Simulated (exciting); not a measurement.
# Hf L₃-edge absorption of SrHfO3, all-electron BSE

Aim: the Hf L₃ absorption edge of SrHfO3 with the electron–hole interaction treated explicitly, and what each term of the kernel does.

Program: exciting sodium. Level of theory: X-ray absorption, core-level Bethe-Salpeter equation, exchange and statically screened direct term, Tamm-Dancoff, all-electron LAPW+lo LDA. Results are calculated unless marked as measured.

Most raw output is cut from this account.

## Step 1: The starting structure

Symmetry: I4/mcm, No. 140, tetragonal system. Conventional cell: a = 5.728 Å, b = 5.728 Å, c = 8.266 Å, α = 90.00°, β = 90.00°, γ = 90.00°. Nearest to Hf lie 6 O at 2.07 Å. Nearest to Sr lie 12 O at 2.62 to 3.20 Å. Nearest to O lie 2 Hf at 2.07 Å and 4 Sr at 2.86 Å. Nearest to O lie 2 Hf at 2.07 Å and 4 Sr at 2.62 to 3.20 Å. Farther neighbours and most contacts between anions are not listed.

Coordinates:

```xyz
10
Lattice="-2.8640 2.8640 4.1329 2.8640 -2.8640 4.1329 2.8640 2.8640 -4.1329" Properties=species:S:1:pos:R:3 pbc="T T T"
Hf    0.0000    0.0000    0.0000
Hf    0.0000    0.0000    4.1329
Sr    0.0000    2.8640    2.0665
Sr    2.8640    0.0000    2.0665
O     0.0000    0.0000    2.0665
O     0.0000    0.0000    6.1994
O     1.7275   -1.1365    4.1329
O     1.1365    1.7275    4.1329
O     1.7275    1.1365    0.0000
O     1.1365    4.0005    0.0000
```

Differences between curves are given as r.m.s. difference over r.m.s. height.

## Step 2: Ground state

The species files are the program's own, with muffin-tin radii set in the input.

Input file input.xml:

```
<input>
  <title>SrHfO3</title>
  <structure speciespath="." autormt="false" epslat="1.0e-5">
    <crystal>
      <basevect>-5.4121543227 5.4121543227 7.8101171670</basevect>
      <basevect>5.4121543227 -5.4121543227 7.8101171670</basevect>
      <basevect>5.4121543227 5.4121543227 -7.8101171670</basevect>
    </crystal>
    <species speciesfile="Hf.xml" rmt="2.196">
      <atom coord="0.0000000000 0.0000000000 0.0000000000"/>
      <atom coord="0.5000000000 0.5000000000 0.0000000000"/>
    </species>
    <species speciesfile="Sr.xml" rmt="2.415">
      <atom coord="0.7500000000 0.2500000000 0.5000000000"/>
      <atom coord="0.2500000000 0.7500000000 0.5000000000"/>
    </species>
    <species speciesfile="O.xml" rmt="1.592">
      <atom coord="0.2500000000 0.2500000000 0.0000000000"/>
      <atom coord="0.7500000000 0.7500000000 0.0000000000"/>
      <atom coord="0.3015874300 0.8015874300 0.1031748600"/>
      <atom coord="0.8015874300 0.6984125700 0.5000000000"/>
      <atom coord="0.1984125700 0.3015874300 0.5000000000"/>
      <atom coord="0.6984125700 0.1984125700 0.8968251400"/>
    </species>
  </structure>
  <groundstate do="fromscratch" xctype="LDA_PW" ngridk="3 3 4" rgkmax="6.5" gmaxvr="14" nempty="8" swidth="0.001" maxscl="100" epsengy="1e-5"/>
</input>
```

Run with:

```
> OMP_NUM_THREADS=1 mpirun -n 2 exciting
```

Run time: 11 min. Hardware: 2 MPI ranks of Intel Xeon at 2.50GHz (Skylake/Cascade Lake), shared host.

The warnings file holds hints only, no warning.

The mesh shows a gap of 3.99 eV. Core levels (Dirac, from the valence top):

| atom | level | energy (eV) |
| --- | --- | --- |
| Hf | 3s1/2 | -2529.0 |
| Hf | 3p1/2 | -2308.2 |
| Hf | 3p3/2 | -2053.1 |
| Hf | 3d3/2 | -1678.3 |
| Hf | 3d5/2 | -1622.6 |
| Hf | 4s1/2 | -502.7 |
| Hf | 4p1/2 | -412.3 |
| Hf | 4p3/2 | -353.7 |
| Hf | 4d3/2 | -204.8 |
| Hf | 4d5/2 | -194.1 |

## Step 3: A richer basis for the empty states

Each species file gets more local orbitals, built from u and its energy derivative at 0.15 Ha and u at 0.9 Ha.

input.xml is that of step 2.

Input file SPECIES.xml, added lines:

```
<lo l="L">  <!-- L = 0, 1, 2, and 3 from Cs on -->
  <wf matchingOrder="0" trialEnergy="0.1500" searchE="false"/>
  <wf matchingOrder="1" trialEnergy="0.1500" searchE="false"/>
  <wf matchingOrder="0" trialEnergy="0.9000" searchE="false"/>
</lo>
```

Run with:

```
> OMP_NUM_THREADS=1 mpirun -n 2 exciting
```

Elapsed: 15 min, on 2 MPI ranks.

Against the first ground state the total energy moves by -7 meV an atom and the gap by 0.00 eV.

## Step 4: Screening, kernels and BSE for Hf atom 1

The absorber has 6 O at 2.07 Å (octahedral, site symmetry 4/m).

Edit input.xml of step 3 so:

```diff
@@ -25,3 +25,19 @@
   </structure>
-  <groundstate do="fromscratch" xctype="LDA_PW" ngridk="3 3 4" rgkmax="6.5" gmaxvr="14" nempty="8" swidth="0.001" maxscl="100" epsengy="1e-5"/>
+  <groundstate do="skip" xctype="LDA_PW" ngridk="3 3 4" rgkmax="6.5" gmaxvr="14" nempty="8" swidth="0.001" maxscl="100" epsengy="1e-5"/>
+  <xs xstype="BSE" ngridk="2 2 3" ngridq="2 2 3" vkloff="0.097 0.273 0.493" rgkmax="6.5" nempty="69" gqmax="3" lmaxapwwf="5" lmaxemat="3" broad="0.08820" tevout="true">
+    <energywindow intv="346.620 348.237" points="439"/>
+    <screening screentype="full" nempty="101"/>
+    <BSE xas="true" xasspecies="1" xasatom="1" xasedge="L3" bsetype="singlet" nstlxas="1 65"/>
+    <qpointset>
+      <qpoint>0 0 0</qpoint>
+    </qpointset>
+    <plan>
+      <doonly task="xsgeneigvec"/>
+      <doonly task="writepmatxs"/>
+      <doonly task="scrgeneigvec"/>
+      <doonly task="scrwritepmat"/>
+      <doonly task="screen"/>
+      <doonly task="scrcoulint"/>
+    </plan>
+  </xs>
 </input>
```

Input file input.xml for the exchange start (cutoff and plan only):

```
  gqmax="2"
  <plan>
    <doonly task="exccoulint"/>
  </plan>
```

Input file input.xml for the last start (plan only):

```
  <plan>
    <doonly task="bse"/>
  </plan>
```

Run with:

```
> OMP_NUM_THREADS=1 mpirun -n 2 exciting
> OMP_NUM_THREADS=1 mpirun -n 2 exciting
> OMP_NUM_THREADS=2 exciting
```

The job ended after 64 min (2 MPI ranks).

Wall time by task: xsgeneigvec 51 s, writepmatxs 40 s, scrgeneigvec 40 s, scrwritepmat 25 s, screen 13 min, scrcoulint 12 min, exccoulint 36 min, bse 67 s.

The Hf L₃ spectrum of Hf atom 1 (energy from the Kohn–Sham onset, core level to the lowest empty state found on the meshes used, 9444.00 eV; the ground-state mesh sets it, and the shifted mesh has its lowest transition 0.22 eV above it; Im ε scaled to the maximum of the singlet run; cut below the end of the band set):

| E (eV) | Im ε |
| --- | --- |
| -11.5 | 0.07 |
| -11.0 | 0.08 |
| -10.5 | 0.09 |
| -10.0 | 0.10 |
| -9.5 | 0.11 |
| -9.0 | 0.12 |
| -8.5 | 0.13 |
| -8.0 | 0.15 |
| -7.5 | 0.17 |
| -7.0 | 0.20 |
| -6.5 | 0.23 |
| -6.0 | 0.27 |
| -5.5 | 0.32 |
| -5.0 | 0.38 |
| -4.5 | 0.46 |
| -4.0 | 0.55 |
| -3.5 | 0.67 |
| -3.0 | 0.79 |
| -2.5 | 0.90 |
| -2.0 | 0.98 |
| -1.5 | 1.00 |
| -1.0 | 0.98 |
| -0.5 | 0.95 |
| 0.0 | 0.93 |
| 0.5 | 0.93 |
| 1.0 | 0.95 |
| 1.5 | 0.96 |
| 2.0 | 0.95 |
| 2.5 | 0.91 |
| 3.0 | 0.85 |
| 3.5 | 0.77 |
| 4.0 | 0.68 |
| 4.5 | 0.60 |
| 5.0 | 0.53 |
| 5.5 | 0.47 |
| 6.0 | 0.42 |
| 6.5 | 0.39 |
| 7.0 | 0.35 |
| 7.5 | 0.33 |
| 8.0 | 0.31 |
| 8.5 | 0.29 |
| 9.0 | 0.27 |
| 9.5 | 0.26 |
| 10.0 | 0.24 |
| 10.5 | 0.23 |
| 11.0 | 0.23 |
| 11.5 | 0.22 |
| 12.0 | 0.22 |
| 12.5 | 0.22 |
| 13.0 | 0.22 |
| 13.5 | 0.22 |
| 14.0 | 0.22 |
| 14.5 | 0.22 |
| 15.0 | 0.21 |
| 15.5 | 0.21 |
| 16.0 | 0.21 |
| 16.5 | 0.21 |
| 17.0 | 0.20 |
| 17.5 | 0.20 |
| 18.0 | 0.20 |
| 18.5 | 0.19 |
| 19.0 | 0.19 |
| 19.5 | 0.18 |
| 20.0 | 0.18 |
| 20.5 | 0.17 |
| 21.0 | 0.16 |
| 21.5 | 0.15 |
| 22.0 | 0.14 |
| 22.5 | 0.13 |

Maxima (height): -1.6 eV (1.00) and 1.6 eV (0.96).

The Hamiltonian has 3120 rows. The lowest groups of eigenvalues and the brightest ones, on the scale above (the program counts from the shifted mesh's onset, 0.22 eV higher). Core spinors bring spin-forbidden partners, so dark means forbidden by spin or by symmetry, and the shifted mesh splits states that symmetry would keep together:

| energy (eV) | states within 10 meV | relative strength |
| --- | --- | --- |
| -2.000 | 4 | 1.00 |
| -1.971 | 4 | 0.93 |
| -1.849 | 4 | 0.99 |
| -0.265 | 4 | 0.016 |
| -0.226 | 4 | 0.016 |
| -0.085 | 4 | 0.021 |
| 1.935 | 4 | 0.12 |
| 2.035 | 4 | 0.14 |
| 2.128 | 4 | 0.15 |
| 2.433 | 8 | 0.14 |

## Step 5: Independent particles

Edit input.xml of step 4 so:

```diff
@@ -29,3 +29,3 @@
     <screening screentype="full" nempty="101"/>
-    <BSE xas="true" xasspecies="1" xasatom="1" xasedge="L3" bsetype="singlet" nstlxas="1 65"/>
+    <BSE xas="true" xasspecies="1" xasatom="1" xasedge="L3" bsetype="IP" nstlxas="1 65"/>
     <qpointset>
@@ -34,8 +34,3 @@
     <plan>
-      <doonly task="xsgeneigvec"/>
-      <doonly task="writepmatxs"/>
-      <doonly task="scrgeneigvec"/>
-      <doonly task="scrwritepmat"/>
-      <doonly task="screen"/>
-      <doonly task="scrcoulint"/>
+      <doonly task="bse"/>
     </plan>
```

Run with:

```
> OMP_NUM_THREADS=2 exciting
```

The job ended after 6 s (2 threads).

Maxima (height): 5.9 eV (0.84). Against the singlet run the r.m.s. difference is 62 %. Moving the earlier curve by +4.8 eV leaves 14 %. The highest maximum lies at 5.9 eV (0.84), against -1.6 eV (1.00).

## Step 6: Exchange alone

Edit input.xml of step 5 so:

```diff
@@ -29,3 +29,3 @@
     <screening screentype="full" nempty="101"/>
-    <BSE xas="true" xasspecies="1" xasatom="1" xasedge="L3" bsetype="IP" nstlxas="1 65"/>
+    <BSE xas="true" xasspecies="1" xasatom="1" xasedge="L3" bsetype="RPA" nstlxas="1 65"/>
     <qpointset>
```

Run with:

```
> OMP_NUM_THREADS=2 exciting
```

Elapsed: 69 s, on 2 threads.

Maxima (height): 5.9 eV (0.84). The spectrum is that of the independent-particle run within 1 %.

## Step 7: Another input

In this try the input is made faulty on purpose, to show what that does.

Edit input.xml of step 6 so:

```diff
@@ -26,6 +26,6 @@
   <groundstate do="skip" xctype="LDA_PW" ngridk="3 3 4" rgkmax="6.5" gmaxvr="14" nempty="8" swidth="0.001" maxscl="100" epsengy="1e-5"/>
-  <xs xstype="BSE" ngridk="2 2 3" ngridq="2 2 3" vkloff="0.097 0.273 0.493" rgkmax="6.5" nempty="69" gqmax="3" lmaxapwwf="5" lmaxemat="3" broad="0.08820" tevout="true">
+  <xs xstype="BSE" ngridk="1 1 2" ngridq="1 1 2" vkloff="0 0 0" rgkmax="6.5" nempty="69" gqmax="3" lmaxapwwf="5" lmaxemat="3" broad="0.08820" tevout="true">
     <energywindow intv="346.620 348.237" points="439"/>
     <screening screentype="full" nempty="101"/>
-    <BSE xas="true" xasspecies="1" xasatom="1" xasedge="L3" bsetype="RPA" nstlxas="1 65"/>
+    <BSE xas="true" xasspecies="1" xasatom="1" xasedge="L3" bsetype="singlet" nstlxas="1 65"/>
     <qpointset>
@@ -34,3 +34,8 @@
     <plan>
-      <doonly task="bse"/>
+      <doonly task="xsgeneigvec"/>
+      <doonly task="writepmatxs"/>
+      <doonly task="scrgeneigvec"/>
+      <doonly task="scrwritepmat"/>
+      <doonly task="screen"/>
+      <doonly task="scrcoulint"/>
     </plan>
```

Input file input.xml for the exchange start (cutoff and plan only):

```
  gqmax="2"
  <plan>
    <doonly task="exccoulint"/>
  </plan>
```

Input file input.xml for the last start (plan only):

```
  <plan>
    <doonly task="bse"/>
  </plan>
```

Run with:

```
> OMP_NUM_THREADS=1 mpirun -n 2 exciting
> OMP_NUM_THREADS=1 mpirun -n 2 exciting
> OMP_NUM_THREADS=2 exciting
```

Elapsed: 9.7 min, on 2 MPI ranks.

Wall time by task: xsgeneigvec 24 s, writepmatxs 21 s, scrgeneigvec 17 s, scrwritepmat 19 s, screen 71 s, scrcoulint 67 s, exccoulint 5.8 min, bse 5.4 s.

The input has a fault: a coarse mesh through the zone centre samples only symmetric points. In all it changes the k mesh from 2×2×3 to 1×1×2 and mesh offset from shifted to 0 0 0. The spectrum differs from the singlet run by 6 % r.m.s. The highest maximum lies at 1.2 eV (1.01), against -1.6 eV (1.00). The first bright state moves from -2.00 to -2.61 eV. The lowest bare transition of this run lies at 0.00 eV, against 0.22. A coarse mesh samples few band energies, and it inflates the long-range part of the attraction. Symmetric points repeat the same band energies.

| E (eV) | first run | this run |
| --- | --- | --- |
| -11.0 | 0.08 | 0.08 |
| -10.0 | 0.10 | 0.10 |
| -9.0 | 0.12 | 0.12 |
| -8.0 | 0.15 | 0.16 |
| -7.0 | 0.20 | 0.21 |
| -6.0 | 0.27 | 0.28 |
| -5.0 | 0.38 | 0.40 |
| -4.0 | 0.55 | 0.58 |
| -3.0 | 0.79 | 0.80 |
| -2.0 | 0.98 | 0.94 |
| -1.0 | 0.98 | 0.95 |
| 0.0 | 0.93 | 0.96 |
| 1.0 | 0.95 | 1.00 |
| 2.0 | 0.95 | 0.97 |
| 3.0 | 0.85 | 0.82 |
| 4.0 | 0.68 | 0.65 |
| 5.0 | 0.53 | 0.52 |
| 6.0 | 0.42 | 0.43 |
| 7.0 | 0.35 | 0.39 |
| 8.0 | 0.31 | 0.35 |
| 9.0 | 0.27 | 0.30 |
| 10.0 | 0.24 | 0.25 |
| 11.0 | 0.23 | 0.22 |
| 12.0 | 0.22 | 0.20 |
| 13.0 | 0.22 | 0.19 |
| 14.0 | 0.22 | 0.19 |
| 15.0 | 0.21 | 0.20 |
| 16.0 | 0.21 | 0.22 |
| 17.0 | 0.20 | 0.22 |
| 18.0 | 0.20 | 0.21 |
| 19.0 | 0.19 | 0.22 |
| 20.0 | 0.18 | 0.23 |
| 21.0 | 0.16 | 0.22 |
| 22.0 | 0.14 | 0.19 |

## Step 8: The levels of theory side by side

| level | curve passes 0.15 (eV) | highest maximum (eV) | its height |
| --- | --- | --- | --- |
| IP | -3.6 | 5.9 | 0.84 |
| RPA | -3.6 | 5.9 | 0.84 |
| singlet | -8.0 | -1.6 | 1.00 |

| E (eV) | IP | RPA | singlet |
| --- | --- | --- | --- |
| -11.0 | 0.04 | 0.04 | 0.08 |
| -10.0 | 0.05 | 0.05 | 0.10 |
| -9.0 | 0.05 | 0.05 | 0.12 |
| -8.0 | 0.06 | 0.06 | 0.15 |
| -7.0 | 0.07 | 0.07 | 0.20 |
| -6.0 | 0.09 | 0.09 | 0.27 |
| -5.0 | 0.11 | 0.11 | 0.38 |
| -4.0 | 0.13 | 0.13 | 0.55 |
| -3.0 | 0.18 | 0.18 | 0.79 |
| -2.0 | 0.24 | 0.24 | 0.98 |
| -1.0 | 0.34 | 0.33 | 0.98 |
| 0.0 | 0.47 | 0.47 | 0.93 |
| 1.0 | 0.63 | 0.63 | 0.95 |
| 2.0 | 0.76 | 0.76 | 0.95 |
| 3.0 | 0.81 | 0.81 | 0.85 |
| 4.0 | 0.82 | 0.82 | 0.68 |
| 5.0 | 0.83 | 0.83 | 0.53 |
| 6.0 | 0.84 | 0.84 | 0.42 |
| 7.0 | 0.81 | 0.81 | 0.35 |
| 8.0 | 0.75 | 0.75 | 0.31 |
| 9.0 | 0.67 | 0.67 | 0.27 |
| 10.0 | 0.57 | 0.57 | 0.24 |
| 11.0 | 0.47 | 0.47 | 0.23 |
| 12.0 | 0.40 | 0.40 | 0.22 |
| 13.0 | 0.35 | 0.35 | 0.22 |
| 14.0 | 0.32 | 0.32 | 0.22 |
| 15.0 | 0.30 | 0.30 | 0.21 |
| 16.0 | 0.29 | 0.29 | 0.21 |
| 17.0 | 0.29 | 0.29 | 0.20 |
| 18.0 | 0.29 | 0.29 | 0.20 |
| 19.0 | 0.28 | 0.28 | 0.19 |
| 20.0 | 0.28 | 0.28 | 0.18 |
| 21.0 | 0.27 | 0.27 | 0.16 |
| 22.0 | 0.25 | 0.25 | 0.14 |

## Step 9: Results

| Quantity | Value |
| --- | --- |
| absorber and edge | Hf L₃, atom 1 |
| surroundings | 6 O at 2.07 Å (octahedral, site symmetry 4/m) |
| first bright state | -2.00 eV from the Kohn–Sham onset, on this mesh |
| highest maximum | -1.6 eV |
| cost of the BSE run | 64 min on 2 MPI ranks of Intel Xeon at 2.50GHz (Skylake/Cascade Lake), shared host; the last task ran on as many threads |

Is a core exciton bound? Yes on this mesh: the first bright state (over 5 % of the brightest) lies at -2.00 eV from the Kohn–Sham onset and at -2.22 eV from the lowest bare transition of its own mesh. Exchange alone changes the independent-particle spectrum by 0.0 % r.m.s. A mesh of 12 points doesn't converge binding energies, and fine structure above the first lines is partly noise of the mesh. Exchange and the short-range direct term aren't converged in the kernel cutoff. The zero comes from the unshifted 3×3×4 ground-state mesh; it is exact only where the band minimum lies on that mesh. The conduction states carry no spin here, so the exchange coupling to the spinor core hole is only partly held. This core level is treated alone, with no coupling to its spin–orbit partner. The Kohn–Sham onset, 9444 eV, is no photon energy (tabulated edge of the element: 9561 eV): the scale needs a rigid shift. No quasiparticle correction widens the gap or stretches the bands. Vibrations and energy-dependent lifetimes are left out. The structure is a Materials Project entry, computed there, and may be a hypothetical form.

[Logs are printed without paths, hosts, clocks, repeated set-up lines and the standing remarks that a program may print on its own settings, such as how far it seeks lower states.]

[Hosts, paths, dates, database ids (printed as entryN), source tags and the programs' standing remarks are cut or masked in the printed files.]
